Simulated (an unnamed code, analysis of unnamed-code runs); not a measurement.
# N_C-V_Si in SiC (F-43m), charge −1, part 2 of 2

One charge state (−1) of a complex in SiC (F-43m), run in a cell of 64 host atoms with 1 site emptied and 1 N put on a site of the host.

unnamed code; plane-wave PAW DFT, LDA; relaxation and single points of a defect supercell at fixed charge in a uniform background.

So far: Set-up; Geometry, LDA.

### 3. Single point on the relaxed structure

Level of this step: plane-wave PAW DFT, LDA; single point of a charged defect supercell on the structure relaxed with LDA (unnamed code).

Defect states can disperse in a cell of this size, so the energy is taken again at a 2×2×2 shifted mesh, on the relaxed structure. This run also reports how far each state near the gap is spread, and the spin density at the nuclei.

The sampling is now a 2×2×2 shifted mesh.

File qm1_M2.point/input.yaml:

```yaml
crystal:
  checkpoint: "../qm1_M2.relax_smeared.run"
  host: checkpoint
total_charge: -1
basis:
  ecutwfc: 420
  xc_grid: 2
hamiltonian:
  xc: lda
kpoints:
  mp_grid: { grid: [2, 2, 2], shift: [0.5, 0.5, 0.5] }
magnetization:
  spin_polarized: true
  initial_magnetization: 2
  spin_locking: { lock_magnetization: hard }
scf:
  occupations: { method: fermi_dirac, width: 0.01 }
  max_iter: 100
output:
  forces: true
  eigenvalues: true
  charged_corrections:
    epsilon: 7.01
    static_epsilon: 10.34
    defect_position: [0.5, 0.5, 0.5]
  eigenstates: { localisation: true }
  populations: true
  efg: {}
  band_densities: [{ bands: [v1, v1] }, { bands: [c1, c1] }]
  write_density: true
  write_potential: true
  volumetric_format: npy
checkpoint:
  write: "../qm1_M2.point.run"
  compress: false
  write_wavefunctions: false
  write_every: 100000
```

Command:

```bash
> dft run input.yaml --threads 4 --pin off --max-ram 7536MiB --backend cpu --events-out ev --progress --plain --runs-dir out
```

Numbers of over 12 decimals in the logs are rounded to 6 here.

Log:

```text
[...]
Warning: at least one further symmetry operation maps every atom of the structure, as the run holds it, onto an atom to within 2.97e-5 (fractional), and is not used: no operation is sought that the atoms, as the run holds them, miss by more than 2.00e-5, [...]
crystal.checkpoint: the structure is that of <dir>, a `relax` run, at its step 6: its result, under lda at a charge of -1 e; 63 atoms read, 3 with a starting moment; this run starts in the magnetic order that was found there; [...]
[...]
Crystal: 63 atoms, lattice volume = 649.000 Å³
Basis set: ecut = 420 eV, 12797 PW (Γ), exchange–correlation on 120×120×120 points (8 copies of the dense FFT grid, shifted against one another)
Bands: 191, of which v1, the nominal top of the filled ones, is band 127 counted from 1 (126 counted from 0)
Symmetry: 1 space group operations
[...]
k-points: 4 of 8 (time reversal used)
[...]
Starting moments: Σ|m| = 2 μB on 3 of 63 sites
[...]
SCF iter   1: F=—  HF=-26835.721722 eV  |F-HF|=—  |Δ(HF+E_count)|=         —  Δρ=7.86e-2 (↑7.62e-2 ↓7.86e-2)  dr2=1.94e2  dr2_m=5.56e-1  M=2.000 μB ∫|m|=2.125 μB  β_m=0.30  ethr=3.10e-3  ⟨swp⟩=6.0  Hψ=6897  notcnv=0  defer=254
[...]
SCF iter  12: F=-26777.670639 eV  HF=-26777.670639 eV  |F-HF|=2.34e-9  |Δ(HF+E_count)|=   3.03e-8  Δρ=5.41e-7 (↑4.70e-7 ↓5.41e-7)  dr2=5.98e-9  dr2_m=1.24e-10  M=2.000 μB ∫|m|=2.087 μB  ethr=3.94e-11  ⟨swp⟩=21.5  Hψ=14028  notcnv=0
SCF 1 converged in 12 iterations: F = -26777.670639 eV  dr2 = 5.98e-9
[...]
SCF converged after 12 iterations
Stability checked in part: among states of this total moment the steps that led to this state did not find it unstable. No probe was made; neither looks for a lower state of another moment (fixed_total_moment; see scf.lower_state_search)
Magnetization: 2.0000 μB (128.0000 up, 126.0000 down)
Absolute magnetization: 2.0894 μB (∫|ρ↑−ρ↓|, with the PAW one-centre terms)
[...]
Per-site moments (μB) at R_I (Å): [(7.075018472474949e-5, 0.771623), (-0.000357469, 0.771574), (-0.000357457, 0.771556), [... 60 left out ...]
Free energy (F): -26777.670639 eV
[...]
Internal energy: -26777.670639 eV  (E = F + TS)
E sigma→0 (E₀):  -26777.670639 eV
Fermi energy:    9.992088 (↑ 10.647250, ↓ 9.830546) eV
[...]
--- Forces (eV/Å), atoms counted from 1 ---
  atom   1  Si    -0.00451154    -0.00518659     0.00448324
  atom   2  Si    -0.00501773     0.00903725    -0.00951588
  [... 5 atoms left out ...]
  atom   8  N      0.13865040     0.13968469    -0.13943021
  [... 3 atoms left out ...]
  atom  12  Si    -0.00043128    -0.01870994    -0.00053667
  [... 14 atoms left out ...]
  atom  27  Si    -0.05241691     0.06208084    -0.03958402
  atom  28  Si    -0.05046495     0.03658860    -0.05735695
  [... 2 atoms left out ...]
  atom  31  C      0.22551603    -0.13335127     0.13455840
  [... 10 atoms left out ...]
  atom  42  Si     0.03915229     0.06222976     0.05082407
  [... 1 atom left out ...]
  atom  44  Si     0.05993891     0.03876385     0.05168773
  [... 1 atom left out ...]
  atom  46  C     -0.13211482    -0.13702793    -0.22598574
  [... 3 atoms left out ...]
  atom  50  Si     0.03668886    -0.05164855    -0.06194930
  [... 2 atoms left out ...]
  atom  53  C     -0.13294483     0.22565903     0.13551924
  [... 10 atoms left out ...]
  max |Σ_I F_I| component: 1.25e-5 eV/Å
--- PAW observables at the nuclei: V_zz in 10²¹ V/m², potentials from the cell's mean, atoms counted from 1 ---
  [... 14 lines on atoms farther from the defect left out ...]
  atom   8  N  V_zz =    -5.608619   η = 0.0002   by run symmetry: allowed
            electrostatic potential = -517.222754 V   contact ρ = 1388.758010 e/Å³   contact ρ_s (e/Å³): all electrons -0.031828, valence -0.023550
  [... 6 lines on atoms farther from the defect left out ...]
  atom  12  Si V_zz =    +1.653501   η = 0.3730   by run symmetry: allowed
[...]
atom  27  Si V_zz =    -2.181599   η = 0.2928   by run symmetry: allowed
[...]
atom  28  Si V_zz =    -2.178226   η = 0.2898   by run symmetry: allowed
[...]
atom  31  C  V_zz =    +2.049247   η = 0.0500   by run symmetry: allowed
[...]
atom  42  Si V_zz =    -2.180235   η = 0.2918   by run symmetry: allowed
[...]
atom  44  Si V_zz =    -2.179405   η = 0.2917   by run symmetry: allowed
[...]
atom  46  C  V_zz =    +2.049773   η = 0.0498   by run symmetry: allowed
[...]
atom  50  Si V_zz =    -2.182293   η = 0.2911   by run symmetry: allowed
[...]
atom  53  C  V_zz =    +2.048834   η = 0.0499   by run symmetry: allowed
[...]
--- Charged-cell corrections in eV (Makov–Payne, q = -1.000 e, ε = 7.010 of the electrons, 10.340 with the ions) ---
[...]
E_corr1          = +0.336584  (monopole, q²α_M/2εL)
  F Makov-Payne    = n/a  (the rows are of the electrons' constant alone; dft place-levels tells what screens the charge)
[...]
--- Band table (eV; the first three rows and the last of 8) ---
[...]
[... further k-points left out ...]
--- Löwdin populations: 63 sites ---
  site symbol       q [e]    m [muB]
     0     Si      2.9688     0.0000
     1     Si      2.9680    -0.0011
  [... 5 atoms left out ...]
     7      N      5.8892     0.0061
  [... 3 atoms left out ...]
    11     Si      2.8699     0.0003
  [... 14 atoms left out ...]
    26     Si      2.9589    -0.0074
    27     Si      2.9589    -0.0074
  [... 2 atoms left out ...]
    30      C      4.8672     0.5236
  [... 10 atoms left out ...]
    41     Si      2.9589    -0.0074
  [... 1 atom left out ...]
    43     Si      2.9589    -0.0074
  [... 1 atom left out ...]
    45      C      4.8672     0.5237
  [... 3 atoms left out ...]
    49     Si      2.9589    -0.0074
  [... 2 atoms left out ...]
    52      C      4.8673     0.5235
  [... 10 atoms left out ...]
  spilling = 0.010225 (of n_electrons = 254.000000)
--- Band densities, each state counted as filled ---
  window                                       electrons  max residual (eV)  cut levels
  bands: [v1, v1]                    1.000000 + 1.000000             2.4e-4           2
  bands: [c1, c1]                    1.000000 + 1.000000             2.4e-4           2
```

Run time: 92 s. Hardware: 4 threads of Arm Neoverse V1, shared host; peak memory 2.7 GiB.

Under LDA at a 2×2×2 shifted mesh the largest force component on this structure is 0.23 eV/Å, so it isn't at rest in these settings.

From eigenstates.tsv, first k-point; energies on the run's zero. The participation number counts the atoms that a state is spread over, of 63; bands count from 0.

```tsv
spin	band	energy (eV)	occupation	participation	largest share on	share
down	120	8.376	1.00	37.3	C22	0.07
down	121	8.391	1.00	8.0	N8	0.32
down	122	8.587	1.00	43.2	C29	0.04
down	123	8.800	1.00	42.9	C60	0.04
down	124	8.800	1.00	42.9	C62	0.04
down	125	9.035	1.00	9.5	C31	0.18
down	126	10.510	0.00	5.7	C53	0.37
down	127	10.510	0.00	5.7	C31	0.34
down	128	11.492	0.00	59.0	Si12	0.02
down	129	11.493	0.00	58.9	Si4	0.03
down	130	11.493	0.00	58.9	Si2	0.03
up	122	8.543	1.00	10.6	N8	0.19
up	123	8.544	1.00	43.2	C29	0.04
up	124	8.755	1.00	41.9	C60	0.05
up	125	8.755	1.00	41.9	C62	0.05
up	126	9.856	1.00	6.2	C46	0.35
up	127	9.856	1.00	6.2	C31	0.32
up	128	11.461	0.00	58.9	Si12	0.02
up	129	11.470	0.00	58.9	Si4	0.03
up	130	11.470	0.00	58.9	Si2	0.03
up	131	12.725	0.00	55.9	Si1	0.03
up	132	12.822	0.00	56.1	Si41	0.03
```

Under LDA at the first k-point of a 2×2×2 shifted mesh, the highest filled state is spin up, spread over 6 of 63 atoms, and the lowest empty one, 0.65 eV above it, is spin down, spread over 6 of 63 atoms.

Valence electrons by atom (Löwdin), nearest atoms first, with the excess over far atoms of the same element, which can also hold differences between inequivalent host sites (the log counts sites from 0):

```tsv
atom	distance from the centre (Å)	electrons	excess
C31	2.04	4.867	-0.106
C46	2.04	4.867	-0.106
C53	2.05	4.867	-0.106
N8	2.14	5.889	-
Si27	3.03	2.959	-0.011
Si42	3.03	2.959	-0.011
Si28	3.03	2.959	-0.011
Si44	3.04	2.959	-0.011
```

The largest moments in the atoms' spheres: C46 0.27, C31 0.27, C53 0.27, C45 0.03, C29 0.03, C54 0.03 μB.

Isotropic hyperfine couplings from the contact spin densities (Fermi contact term with core polarisation, no dipolar part), the largest:

```tsv
atom	isotope	distance from the centre (Å)	contact spin density (e/Å³)	A (MHz)
C31	13C	2.04	0.453	37.8
C53	13C	2.05	0.453	37.8
C46	13C	2.04	0.453	37.7
Si58	29Si	3.05	-0.150	9.9
Si57	29Si	3.05	-0.150	9.9
Si59	29Si	3.06	-0.150	9.9
Si42	29Si	3.03	-0.110	7.2
Si44	29Si	3.04	-0.110	7.2
Si27	29Si	3.03	-0.110	7.2
Si50	29Si	3.04	-0.110	7.2
```

Spin density in the ac plane at fractional y = 0.500, through the centre, with atoms of Si within 0.45 Å of it.

Values in units of 1e-2 e/Å³, 13 rows by 16 columns, each cell a mean:
```
 0.1  0.1  0.0  0.0  0.0  0.0  0.0  0.0  0.0  0.0  0.0  0.0  0.0  0.0  0.0  0.1
 0.0  0.1  0.3  0.3  0.0  0.1  0.1  0.0  0.0  0.0  0.1  0.0  0.1  0.3  0.1  0.0
 0.0  0.1  0.4  0.4  0.0  0.0  0.0  0.0  0.0  0.0 -0.1  0.0  0.2  0.4  0.2  0.0
 0.0  0.0  0.0  0.0  0.0  0.1  0.4  0.3  0.2  0.4  0.3  0.0  0.0  0.0  0.0  0.0
 0.0  0.0  0.1  0.0  0.0  1.4  2.3  1.1  0.7  1.9  2.1  0.5 -0.1  0.0  0.1  0.0
 0.0  0.0  0.0  0.0  0.3  1.4  1.9  0.8  0.4  1.3  1.5  0.5  0.0  0.0  0.0  0.0
 0.0  0.0  0.0  0.0  0.1  0.4  0.5  0.1  0.1  0.6  0.7  0.3  0.0  0.0  0.0  0.0
 0.0  0.0  0.0  0.0  0.0  0.1  0.1  0.1  0.7  2.0  2.0  0.6  0.0  0.0  0.0  0.0
 0.0  0.0  0.0  0.0  0.0  0.0  0.1  0.2  0.8  1.7  1.5  0.2 -0.1  0.1  0.0  0.0
 0.0  0.0  0.0  0.0  0.0  0.0  0.0  0.1  0.2  0.2  0.0 -0.1  0.0  0.1  0.0  0.0
 0.0  0.0  0.0  0.0  0.0  0.0  0.0  0.0  0.0  0.0  0.0  0.0  0.3  0.5  0.2  0.0
 0.1  0.1  0.0  0.0  0.0  0.0  0.0  0.0  0.0  0.0  0.0  0.0  0.1  0.3  0.1  0.0
 0.1  0.1  0.0  0.0  0.0  0.0  0.0  0.0  0.0  0.0  0.0  0.0  0.0  0.0  0.1  0.1
```
Columns run along a (8.7 Å), rows up along c (8.7 Å). Atoms in or near the plane, at fractional coordinates: Si at (0.00, 0.00), Si at (0.25, 0.25), Si at (0.00, 0.50), Si at (0.25, 0.75), Si at (0.50, 0.00), Si at (0.75, 0.25), Si at (0.75, 0.75).

Valence density in the ac plane at fractional y = 0.500, through the centre, with atoms of Si within 0.45 Å of it. It is the smooth field of the valence electrons, not physical close to the nuclei.

Values in e/Å³, 13 rows by 16 columns, each cell a mean:
```
0.26 0.40 0.25 0.12 0.10 0.19 0.36 0.33 0.26 0.39 0.25 0.12 0.10 0.19 0.36 0.34
0.28 0.33 0.35 0.30 0.28 0.34 0.35 0.30 0.27 0.33 0.34 0.30 0.28 0.34 0.35 0.30
0.09 0.18 0.35 0.33 0.26 0.39 0.24 0.11 0.09 0.17 0.35 0.32 0.26 0.39 0.25 0.12
0.08 0.16 0.33 0.28 0.18 0.35 0.21 0.08 0.06 0.14 0.33 0.27 0.19 0.36 0.23 0.10
0.22 0.29 0.36 0.35 0.32 0.32 0.20 0.09 0.07 0.15 0.28 0.33 0.32 0.37 0.32 0.24
0.31 0.41 0.27 0.15 0.11 0.12 0.09 0.06 0.05 0.08 0.12 0.11 0.12 0.20 0.37 0.37
0.15 0.36 0.22 0.09 0.05 0.05 0.05 0.03 0.03 0.05 0.07 0.06 0.07 0.15 0.33 0.24
0.35 0.41 0.32 0.20 0.13 0.13 0.09 0.05 0.05 0.10 0.16 0.16 0.17 0.25 0.37 0.38
0.16 0.25 0.40 0.40 0.29 0.29 0.16 0.06 0.06 0.15 0.32 0.36 0.34 0.40 0.30 0.18
0.07 0.15 0.33 0.25 0.13 0.31 0.19 0.07 0.06 0.14 0.33 0.22 0.15 0.35 0.21 0.09
0.13 0.21 0.36 0.37 0.34 0.43 0.29 0.15 0.13 0.22 0.37 0.37 0.33 0.40 0.27 0.15
0.33 0.38 0.32 0.23 0.22 0.30 0.38 0.36 0.33 0.38 0.32 0.23 0.21 0.29 0.37 0.36
0.18 0.37 0.23 0.10 0.08 0.16 0.34 0.27 0.19 0.36 0.22 0.09 0.08 0.16 0.34 0.27
```
Columns run along a (8.7 Å), rows up along c (8.7 Å). Atoms in or near the plane, at fractional coordinates: Si at (0.00, 0.00), Si at (0.25, 0.25), Si at (0.00, 0.50), Si at (0.25, 0.75), Si at (0.50, 0.00), Si at (0.75, 0.25), Si at (0.75, 0.75).

Electrostatic potential energy in the ac plane at fractional y = 0.500, through the centre, with atoms of Si within 0.45 Å of it. With pseudopotentials it is smooth inside the atoms' cores, unlike the true potential.

Values in eV, 13 rows by 16 columns, each cell a mean:
```
-38  -9   9  12  13  11   2 -30 -38  -9   9  12  13  11   2 -29
  5   9  10   6   5   8   9   6   4   8   9   6   4   8   9   6
 13  11   3 -29 -39 -10   9  13  13  11   1 -31 -39  -9   9  12
 13  11   0 -37 -47 -16   9  14  14  12  -1 -38 -46 -14   9  13
  8  10   8   0  -4   6  13  15  15  14  10   1  -3   6  10   9
-28  -4  10  12  13  14  15  16  16  15  14  13  12  11   4 -20
-50 -17   9  13  14  15  16  16  16  16  15  14  13  11  -2 -43
-14   2  10  11  11  13  15  16  16  15  14  12  11  11   7  -8
 11  11   6 -10 -17   1  12  14  15  13   7 -11 -16   2  10  11
 13  11  -2 -42 -51 -19   8  13  14  12  -3 -44 -50 -16   9  13
 12  11   5 -17 -25  -3   9  12  12  11   4 -18 -24  -1  10  12
 -4   6  10   9   9  10   8  -1  -4   6  10   9   9  10   8  -1
-47 -15   9  13  13  11  -1 -39 -47 -14   9  13  13  11  -1 -39
```
Columns run along a (8.7 Å; values clipped at the 3rd and 97th percentile), rows up along c (8.7 Å). Atoms in or near the plane, at fractional coordinates: Si at (0.00, 0.00), Si at (0.25, 0.25), Si at (0.00, 0.50), Si at (0.25, 0.75), Si at (0.50, 0.00), Si at (0.75, 0.25), Si at (0.75, 0.75).

From the caveats of place-levels on the LDA run of this state at a 2×2×2 shifted mesh, each cut to its opening words:

- charge −1 (2 μB): it parts from the run at its places by a charge that spreads by about 2 Å along one vector (1.5 Å or more is wide), by the spins about the atoms, where the [...]
- charge −1 (2 μB): it set out from the moments of a save, which an earlier run chose

### 4. What came out

* charge: −1
* total moment: 2.00 μB, locked in the input
* energy gained in the first finished relaxation of this state as set up: 3.00 eV, from the randomly displaced start
* largest displacement from the ideal sites: 0.26 Å
* atoms nearest to the centre: C 2.04, C 2.04, C 2.05, N 2.14, Si 3.03, Si 3.03, Si 3.03, Si 3.04, Si 3.04, Si 3.04, Si 3.04, Si 3.04, Si 3.05, Si 3.05 Å
* highest filled state at the first k-point: spin up, spread over 6 of 63 atoms
* lowest empty state at the first k-point: 0.65 eV above it, spin down, spread over 6 of 63 atoms

At charge −1 the cell relaxes by 3.00 eV from its start (a figure that depends in part on that start) in its first finished relaxation; after the last one (LDA) atoms stand up to 0.26 Å from the ideal sites; at the first k-point the highest filled state is spread over 6 of 63 atoms and the lowest empty one lies 0.65 eV above it. place-levels (LDA) holds charge −1 at 2 μB. The energy fell by 3.002 eV from the randomly displaced start; against the sites as typed, N8 ends farthest off, by 0.26 Å, once the mean shift is taken out. Against a neutral run at the same places, place-levels reads the difference in charge as wide (2.00 Å where it is widest against the cell, wide from 1.50 Å); the carrier so read can be that of either run. What this leaves open: the images are only 8.7 Å apart; LDA makes the gap too small and tends to spread out bound carriers; force components of up to 0.23 eV/Å remain in a run at the final settings.

[Logs are printed without paths, hosts, clocks, repeated set-up lines and the standing remarks that a program may print on its own settings, such as how far it seeks lower states.]

[Hosts, paths, dates, database ids (printed as entryN), source tags and the programs' standing remarks are cut or masked in the printed files.]

[A defect's name tells the site on which it was built; relaxed atoms can leave that site.]

[For some hosts the program warned that the k-mesh of the response run may be too coarse for force constants and the static dielectric constant; such warnings are not shown here.]
